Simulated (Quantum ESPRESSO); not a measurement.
# Simulated XPS, UPS and emission spectra of TiCo, part 7 of 15

Aim: the valence spectrum of TiCo from He I to hard X-rays, and which orbitals make each feature.

Quantum ESPRESSO 7.5; DFT, PBEsol, plane waves, ultrasoft GBRV pseudopotentials, scalar-relativistic (the session's first sound run).

So far. Step 5 (The base run: bands): Of the bands kept, 5 cross the Fermi level on this path, both spins counted. Step 6 (With LDA: self-consistent run): The run ends at a pressure of -15.46 GPa.

### 8. Projected DOS and spectra

Level of this step: DFT, LDA, plane waves, ultrasoft GBRV pseudopotentials, scalar-relativistic (Quantum ESPRESSO).

projwfc.x splits the states by atom and shell, which the spectra need, since each shell has its own cross section.

projwfc.in

```
&projwfc
  prefix = 'pes'
  outdir = './tmp'
  filpdos = 'pes'
  ngauss = 0
  degauss = 0.00735
  DeltaE = 0.05
  Emin = -19.83
  Emax = 28.17
/
```

Run with:

```
$ OMP_NUM_THREADS=1 mpirun -n 4 projwfc.x -nk 4 -in projwfc.in > projwfc.out
```

Output:

```text
[banner, memory and clock lines left out]
Program PROJWFC v.7.5 starts

          URL

     ./tmp/pes.save/

     IMPORTANT: XC functional enforced from input :
     Exchange-correlation= PZ
                           (   1   1   0   0   0   0   0)
     Any further DFT definition will be discarded
     Please, verify this is what you really want

     G-vector sticks info

     Check: negative core charge=   -0.000039

     negative rho (up, down):  7.873E-04 7.874E-04

     Gaussian broadening (read from input): ngauss,degauss=   0    0.007350

     Calling projwave ....

  Problem Sizes
  natomwfc =           23
  nbnd     =           24
  nkstot   =          572
  npwx     =          804
  nkb      =           36

     Atomic states used for projection
     (read from pseudopotential files):

     state #   1: atom   1 (Co ), wfc  1 (l=0 m= 1)
     state #   2: atom   1 (Co ), wfc  2 (l=1 m= 1)
     state #   3: atom   1 (Co ), wfc  2 (l=1 m= 2)
     state #   4: atom   1 (Co ), wfc  2 (l=1 m= 3)
     state #   5: atom   1 (Co ), wfc  3 (l=2 m= 1)
     state #   6: atom   1 (Co ), wfc  3 (l=2 m= 2)
     state #   7: atom   1 (Co ), wfc  3 (l=2 m= 3)
     state #   8: atom   1 (Co ), wfc  3 (l=2 m= 4)
     state #   9: atom   1 (Co ), wfc  3 (l=2 m= 5)
     state #  10: atom   1 (Co ), wfc  4 (l=0 m= 1)
     state #  11: atom   1 (Co ), wfc  5 (l=1 m= 1)
     state #  12: atom   1 (Co ), wfc  5 (l=1 m= 2)
     state #  13: atom   1 (Co ), wfc  5 (l=1 m= 3)
     state #  14: atom   2 (Ti ), wfc  1 (l=0 m= 1)
     state #  15: atom   2 (Ti ), wfc  2 (l=1 m= 1)
     state #  16: atom   2 (Ti ), wfc  2 (l=1 m= 2)
     state #  17: atom   2 (Ti ), wfc  2 (l=1 m= 3)
     state #  18: atom   2 (Ti ), wfc  3 (l=0 m= 1)
     state #  19: atom   2 (Ti ), wfc  4 (l=2 m= 1)
     state #  20: atom   2 (Ti ), wfc  4 (l=2 m= 2)
     state #  21: atom   2 (Ti ), wfc  4 (l=2 m= 3)
     state #  22: atom   2 (Ti ), wfc  4 (l=2 m= 4)
     state #  23: atom   2 (Ti ), wfc  4 (l=2 m= 5)

 k =   0.0000000000  0.0000000000  0.0000000000
==== e(   1) =   -78.01771 eV ====
     psi = 0.954*[#   1]+0.046*[#  18]
    |psi|^2 = 1.000
==== e(   2) =   -41.71634 eV ====
     psi = 0.333*[#   2]+0.333*[#   3]+0.333*[#   4]
    |psi|^2 = 1.000
==== e(   3) =   -41.71634 eV ====
     psi = 0.333*[#   2]+0.333*[#   3]+0.333*[#   4]
    |psi|^2 = 1.000
==== e(   4) =   -41.71634 eV ====
     psi = 0.333*[#   2]+0.333*[#   3]+0.333*[#   4]
    |psi|^2 = 1.000
==== e(   5) =   -40.39673 eV ====
     psi = 0.940*[#  14]+0.055*[#  10]+0.005*[#  18]
    |psi|^2 = 1.000
==== e(   6) =   -16.80407 eV ====
     psi = 0.329*[#  15]+0.329*[#  16]+0.329*[#  17]+0.004*[#  11]+0.004*[#  12]
          +0.004*[#  13]
    |psi|^2 = 1.000
==== e(   7) =   -16.80407 eV ====
     psi = 0.329*[#  15]+0.329*[#  16]+0.329*[#  17]+0.004*[#  11]+0.004*[#  12]
          +0.004*[#  13]
    |psi|^2 = 1.000
==== e(   8) =   -16.80407 eV ====
     psi = 0.329*[#  15]+0.329*[#  16]+0.329*[#  17]+0.004*[#  11]+0.004*[#  12]
          +0.004*[#  13]
    |psi|^2 = 1.000
==== e(   9) =     8.53333 eV ====
     psi = 0.523*[#  18]+0.413*[#  10]+0.044*[#  14]+0.020*[#   1]
    |psi|^2 = 1.000
==== e(  10) =    12.41501 eV ====
     psi = 0.310*[#   5]+0.310*[#   8]+0.176*[#  19]+0.176*[#  22]
    |psi|^2 = 0.972
==== e(  11) =    12.41501 eV ====
     psi = 0.310*[#   5]+0.310*[#   8]+0.176*[#  19]+0.176*[#  22]
    |psi|^2 = 0.972
==== e(  12) =    14.72799 eV ====
     psi = 0.292*[#   6]+0.292*[#   7]+0.292*[#   9]+0.041*[#  20]+0.041*[#  21]
          +0.041*[#  23]
    |psi|^2 = 0.997
==== e(  13) =    14.72799 eV ====
     psi = 0.292*[#   6]+0.292*[#   7]+0.292*[#   9]+0.041*[#  20]+0.041*[#  21]
          +0.041*[#  23]
    |psi|^2 = 0.997
==== e(  14) =    14.72799 eV ====
     psi = 0.292*[#   6]+0.292*[#   7]+0.292*[#   9]+0.041*[#  20]+0.041*[#  21]
          +0.041*[#  23]
    |psi|^2 = 0.997
==== e(  15) =    16.94820 eV ====
     psi = 0.309*[#  19]+0.309*[#  22]+0.186*[#   5]+0.186*[#   8]
    |psi|^2 = 0.990
==== e(  16) =    16.94820 eV ====
     psi = 0.309*[#  19]+0.309*[#  22]+0.186*[#   5]+0.186*[#   8]
    |psi|^2 = 0.990
[...]
psi = 0.291*[#  20]+0.291*[#  21]+0.291*[#  23]+0.041*[#   6]+0.041*[#   7]
          +0.041*[#   9]
[...]
psi = 0.291*[#  20]+0.291*[#  21]+0.291*[#  23]+0.041*[#   6]+0.041*[#   7]
          +0.041*[#   9]
[...]
psi = 0.291*[#  20]+0.291*[#  21]+0.291*[#  23]+0.041*[#   6]+0.041*[#   7]
          +0.041*[#   9]
[...]
psi = 0.312*[#  11]+0.312*[#  12]+0.312*[#  13]+0.004*[#  15]+0.004*[#  16]
          +0.004*[#  17]
[...]
psi = 0.312*[#  11]+0.312*[#  12]+0.312*[#  13]+0.004*[#  15]+0.004*[#  16]
          +0.004*[#  17]
[...]
psi = 0.312*[#  11]+0.312*[#  12]+0.312*[#  13]+0.004*[#  15]+0.004*[#  16]
          +0.004*[#  17]
[...]
psi = 0.014*[#  19]+0.014*[#  22]+0.003*[#   5]+0.003*[#   8]
[...]
psi = 0.014*[#  19]+0.014*[#  22]+0.003*[#   5]+0.003*[#   8]
[...]
k =   0.0000000000  0.0000000000  0.0500000000
[...]
psi = 0.955*[#   1]+0.044*[#  18]
[...]
psi = 0.333*[#   2]+0.333*[#   3]+0.333*[#   4]
[...]
psi = 0.333*[#   2]+0.333*[#   3]+0.333*[#   4]
[...]
psi = 0.333*[#   2]+0.333*[#   3]+0.333*[#   4]
[...]
psi = 0.937*[#  14]+0.053*[#  10]+0.004*[#  18]+0.002*[#  11]+0.002*[#  12]
          +0.002*[#  13]
[...]
psi = 0.329*[#  15]+0.329*[#  16]+0.329*[#  17]+0.004*[#  11]+0.004*[#  12]
          +0.004*[#  13]
[...]
psi = 0.329*[#  15]+0.329*[#  16]+0.329*[#  17]+0.004*[#  11]+0.004*[#  12]
          +0.004*[#  13]
[...]
psi = 0.329*[#  15]+0.329*[#  16]+0.329*[#  17]+0.004*[#  11]+0.004*[#  12]
          +0.004*[#  13]
[...]
+0.003*[#  12]+0.003*[#  13]
[...]
psi = 0.311*[#   5]+0.311*[#   8]+0.175*[#  19]+0.175*[#  22]
[...]
+0.002*[#  12]+0.002*[#  13]
[...]
psi = 0.310*[#  19]+0.310*[#  22]+0.185*[#   5]+0.185*[#   8]
[...]
psi = 0.308*[#  19]+0.308*[#  22]+0.186*[#   5]+0.186*[#   8]
[...]
+0.040*[#   9]+0.002*[#  11]+0.002*[#  12]+0.002*[#  13]
[...]
+0.040*[#   9]+0.002*[#  11]+0.002*[#  12]+0.002*[#  13]
[...]
+0.001*[#  16]+0.001*[#  17]
[...]
k =   0.0000000000  0.0000000000  0.3500000000
[...]
+0.001*[#  11]+0.001*[#  12]+0.001*[#  13]
[...]
+0.002*[#  15]+0.002*[#  16]+0.002*[#  17]
[...]
k =   0.0000000000  0.0000000000  0.4000000000
[...]
psi = 0.994*[#   1]+0.004*[#  18]
[...]
+0.002*[#  11]+0.002*[#  12]+0.002*[#  13]
[...]
+0.003*[#  15]+0.003*[#  16]+0.003*[#  17]
[...]
+0.018*[#  13]+0.002*[#  19]+0.002*[#  22]
[...]
k =   0.0000000000  0.0000000000  0.4500000000
[...]
psi = 0.998*[#   1]+0.001*[#  18]
[...]
+0.002*[#  11]+0.002*[#  12]+0.002*[#  13]
[...]
psi = 0.010*[#   5]+0.010*[#   8]
[...]
k =   0.0000000000  0.0000000000 -0.5000000000
[...]
psi = 0.999*[#   1]
[...]
psi = 0.490*[#   5]+0.490*[#   8]
[...]
psi = 0.484*[#  19]+0.484*[#  22]
[...]
psi = 0.010*[#   5]+0.010*[#   8]
[...]
k =   0.0000000000  0.0500000000  0.0500000000
[...]
psi = 0.955*[#   1]+0.043*[#  18]
[...]
psi = 0.310*[#  19]+0.310*[#  22]+0.184*[#   5]+0.184*[#   8]
[...]
psi = 0.308*[#  19]+0.308*[#  22]+0.186*[#   5]+0.186*[#   8]
[...]
psi = 0.012*[#  19]+0.012*[#  22]+0.003*[#   5]+0.003*[#   8]
[...]
k =   0.0000000000  0.0500000000  0.1000000000
[...]
psi = 0.957*[#   1]+0.039*[#  18]
[...]
psi = 0.313*[#  19]+0.313*[#  22]+0.180*[#   5]+0.180*[#   8]
[...]
k =   0.0000000000  0.0500000000  0.1500000000
[...]
psi = 0.319*[#  19]+0.319*[#  22]+0.173*[#   5]+0.173*[#   8]
[...]
k =   0.0000000000  0.0500000000  0.2000000000
[...]
k =   0.0000000000  0.0500000000  0.2500000000
[...]
k =   0.0000000000  0.0500000000  0.3000000000
[...]
k =   0.0000000000  0.0500000000  0.3500000000
[...]
k =   0.0000000000  0.0500000000  0.4000000000
[...]
psi = 0.993*[#   1]+0.004*[#  18]
[...]
k =   0.0000000000  0.0500000000  0.4500000000
[...]
psi = 0.997*[#   1]+0.001*[#  18]
[...]
psi = 0.322*[#  15]+0.322*[#  16]+0.322*[#  17]+0.030*[#  10]
[...]
k =   0.0000000000  0.0500000000 -0.5000000000
[...]
psi = 0.999*[#   1]
[...]
psi = 0.322*[#  15]+0.322*[#  16]+0.322*[#  17]+0.031*[#  10]
[...]
+0.028*[#  23]+0.001*[#   2]+0.001*[#   3]+0.001*[#   4]
[...]
k =   0.0000000000  0.1000000000  0.1000000000
[...]
+0.025*[#   9]+0.013*[#  11]+0.013*[#  12]+0.013*[#  13]
[...]
psi = 0.009*[#  19]+0.009*[#  22]+0.003*[#   5]+0.003*[#   8]
[...]
k =   0.0000000000  0.1000000000  0.1500000000
[...]
==== e(   9
[... cut ...]
[...]
+0.008*[#  10]+0.003*[#  15]+0.003*[#  16]+0.003*[#  17]
[...]
k =   0.3500000000  0.3500000000  0.4000000000
[...]
psi = 0.333*[#   2]+0.333*[#   3]+0.333*[#   4]
[...]
psi = 0.333*[#   2]+0.333*[#   3]+0.333*[#   4]
[...]
+0.001*[#  13]+0.001*[#   6]+0.001*[#   7]+0.001*[#   9]
[...]
+0.005*[#   9]+0.004*[#  19]+0.004*[#  22]+0.003*[#  10]
[...]
+0.003*[#   7]+0.003*[#   9]+0.001*[#  19]+0.001*[#  22]
[...]
k =   0.3500000000  0.3500000000  0.4500000000
[...]
psi = 0.332*[#   2]+0.332*[#   3]+0.332*[#   4]
[...]
psi = 0.333*[#   2]+0.333*[#   3]+0.333*[#   4]
[...]
psi = 0.333*[#   2]+0.333*[#   3]+0.333*[#   4]
[...]
+0.006*[#  13]
[...]
+0.005*[#  13]+0.002*[#  18]
[...]
+0.001*[#   9]
[...]
+0.001*[#  17]
[...]
+0.003*[#  15]+0.003*[#  16]+0.003*[#  17]+0.001*[#  14]
[...]
+0.005*[#   7]+0.005*[#   9]+0.001*[#  19]+0.001*[#  22]
[...]
+0.001*[#  20]+0.001*[#  21]+0.001*[#  23]
[...]
+0.001*[#  12]+0.001*[#  13]
[...]
+0.002*[#  17]
[...]
+0.002*[#  17]+0.001*[#   5]+0.001*[#   8]
[...]
+0.001*[#   7]+0.001*[#   9]
[...]
+0.007*[#   9]+0.002*[#   5]+0.002*[#   8]
[...]
+0.003*[#   9]+0.002*[#   5]+0.002*[#   8]
[...]
+0.004*[#   7]+0.004*[#   9]
[...]
k =   0.3500000000  0.3500000000 -0.5000000000
[...]
psi = 0.332*[#   2]+0.332*[#   3]+0.332*[#   4]
[...]
psi = 0.333*[#   2]+0.333*[#   3]+0.333*[#   4]
[...]
psi = 0.333*[#   2]+0.333*[#   3]+0.333*[#   4]
[...]
+0.006*[#  13]
[...]
+0.001*[#   9]
[...]
+0.005*[#  13]+0.002*[#  18]
[...]
+0.030*[#   5]+0.030*[#   8]
[...]
+0.002*[#  15]+0.002*[#  16]+0.002*[#  17]
[...]
+0.075*[#  11]+0.075*[#  12]+0.075*[#  13]
[...]
+0.005*[#   7]+0.005*[#   9]+0.003*[#  15]+0.003*[#  16]+0.003*[#  17]
          +0.002*[#  14]
[...]
+0.018*[#  10]+0.008*[#  11]+0.008*[#  12]+0.008*[#  13]+0.005*[#   6]
          +0.005*[#   7]+0.005*[#   9]
[...]
+0.021*[#  11]+0.021*[#  12]+0.021*[#  13]
    |psi|^2 = 0.999
==== e(  17) =    18.41293 eV ====
     psi = 0.449*[#  19]+0.449*[#  22]+0.026*[#   6]+0.026*[#   7]+0.026*[#   9]

    |psi|^2 = 0.974
==== e(  18) =    18.92870 eV ====
     psi = 0.436*[#  19]+0.436*[#  22]+0.019*[#   6]+0.019*[#   7]+0.019*[#   9]
          +0.016*[#  20]+0.016*[#  21]+0.016*[#  23]+0.009*[#  18]+0.001*[#  11]
          +0.001*[#  12]+0.001*[#  13]
    |psi|^2 = 0.992
==== e(  19) =    21.84136 eV ====
     psi = 0.119*[#  20]+0.119*[#  21]+0.119*[#  23]+0.114*[#  11]+0.114*[#  12]
          +0.114*[#  13]+0.076*[#  10]+0.029*[#   6]+0.029*[#   7]+0.029*[#   9]
          +0.002*[#  15]+0.002*[#  16]+0.002*[#  17]+0.002*[#   5]+0.002*[#   8]

    |psi|^2 = 0.872
==== e(  20) =    21.88419 eV ====
     psi = 0.166*[#  18]+0.106*[#  11]+0.106*[#  12]+0.106*[#  13]+0.085*[#  20]
          +0.085*[#  21]+0.085*[#  23]+0.046*[#  19]+0.046*[#  22]+0.035*[#   6]
          +0.035*[#   7]+0.035*[#   9]+0.002*[#  15]+0.002*[#  16]+0.002*[#  17]

    |psi|^2 = 0.943
==== e(  21) =    24.54020 eV ====
     psi = 0.735*[#  10]+0.050*[#  11]+0.050*[#  12]+0.050*[#  13]+0.010*[#  20]
          +0.010*[#  21]+0.010*[#  23]+0.007*[#   1]+0.001*[#   6]+0.001*[#   7]
          +0.001*[#   9]
    |psi|^2 = 0.925
==== e(  22) =    26.07620 eV ====
     psi = 0.021*[#  19]+0.021*[#  22]+0.009*[#   6]+0.009*[#   7]+0.009*[#   9]

    |psi|^2 = 0.069
==== e(  23) =    26.30445 eV ====
     psi = 0.232*[#  11]+0.232*[#  12]+0.232*[#  13]+0.093*[#  20]+0.093*[#  21]
          +0.093*[#  23]+0.004*[#   5]+0.004*[#   8]
    |psi|^2 = 0.984
==== e(  24) =    27.67708 eV ====
     psi = 0.537*[#  18]+0.073*[#  11]+0.073*[#  12]+0.073*[#  13]+0.031*[#  20]
          +0.03
```

Wall time 2.8 s (4 MPI ranks of Arm Neoverse V1, shared host); 13 s of CPU time.

This step gave:

```yaml
share_of_occupied_states_in_no_projected_shell: 0.0064 of the occupied states in the window
dos_at_the_fermi_level: 2.789 states/eV/cell
```

Maxima picked by a test of local sharpness, so broad peaks and shoulders can be missing; peaks within 0.45 eV of a curve's cut are left out. Valence peaks, by row:

| photon energy (eV) | binding energy (eV) | height (% of the maximum within 13 eV) | main shell | its share (%) |
| --- | --- | --- | --- | --- |
| 21.2 | 3.15 | 62.42 | Ti 3d | 65.99 |
| 21.2 | 2.3 | 100 | Ti 3d | 56.45 |
| 21.2 | 1.7 | 95.17 | Ti 3d | 48.87 |
| 21.2 | 0.1497 | 48.85 | Ti 3d | 68.28 |
| 60 | 3.15 | 49.49 | Co 3d | 64.66 |
| 60 | 2.3 | 96.74 | Co 3d | 75.81 |
| 60 | 1.7 | 100 | Co 3d | 80.64 |
| 60 | 0.1497 | 39.33 | Co 3d | 64.59 |
| 1487 | 33.1 | 323.9 | Ti 3p | 99.82 |
| 1487 | 4.1 | 19.13 | Co 4s | 43.83 |
| 1487 | 3.15 | 47.22 | Co 3d | 78.1 |
| 1487 | 2.3 | 90.72 | Co 3d | 93.16 |
| 1487 | 1.7 | 100 | Co 3d | 92.93 |
| 1487 | 0.1497 | 34.48 | Co 3d | 84.91 |
| 5415 | 33.1 | 724.1 | Ti 3p | 99.56 |
| 5415 | 4.15 | 100 | Co 4s | 80.11 |
| 5415 | 3.25 | 88.36 | Co 4s | 38.69 |
| 5415 | 2.3 | 75.96 | Co 3d | 79.33 |
| 5415 | 1.7 | 90.5 | Co 3d | 73.22 |
| 5415 | 0.1497 | 46.13 | Co 4s | 45.3 |
| 5950 | 33.1 | 653.2 | Ti 3p | 99.52 |
| 5950 | 4.15 | 100 | Co 4s | 81.28 |
| 5950 | 3.25 | 84.13 | Co 4s | 41.23 |
| 5950 | 2.3 | 65.26 | Co 3d | 76.95 |
| 5950 | 1.7 | 78.74 | Co 3d | 70.12 |
| 5950 | 0.1497 | 42.55 | Co 4s | 49.82 |

Spectra as before, but with a recipe of its own (widths, and in some runs the light), which changes peak heights and what is resolved: Gaussian 0.15 eV, Lorentzian 0.1 eV plus 0.03 times the binding energy, linear light, analyser at 0°, Fermi edge at 20 K; some photon energies differ too.

The two runs compared:

| quantity | this run | base run | difference |
| --- | --- | --- | --- |
| DOS at the Fermi level (states/eV/cell) | 2.7893 | 2.1537 | 0.636 |

(Continued in part 8 of 15.)

[Logs are printed without paths, hosts, clocks, repeated set-up lines and the standing remarks that a program may print on its own settings, such as how far it seeks lower states.]

[Hosts, paths, dates, database ids (printed as entryN), source tags and the programs' standing remarks are cut or masked in the printed files.]

[Maps of the electrostatic potential energy from the unnamed code leave out the sawtooth potential of an applied field or a dipole correction, so their vacuum need not be flat; work functions include it.]

[Peak lists hold at most the 14 tallest peaks of each spectrum; further lines can be left out.]
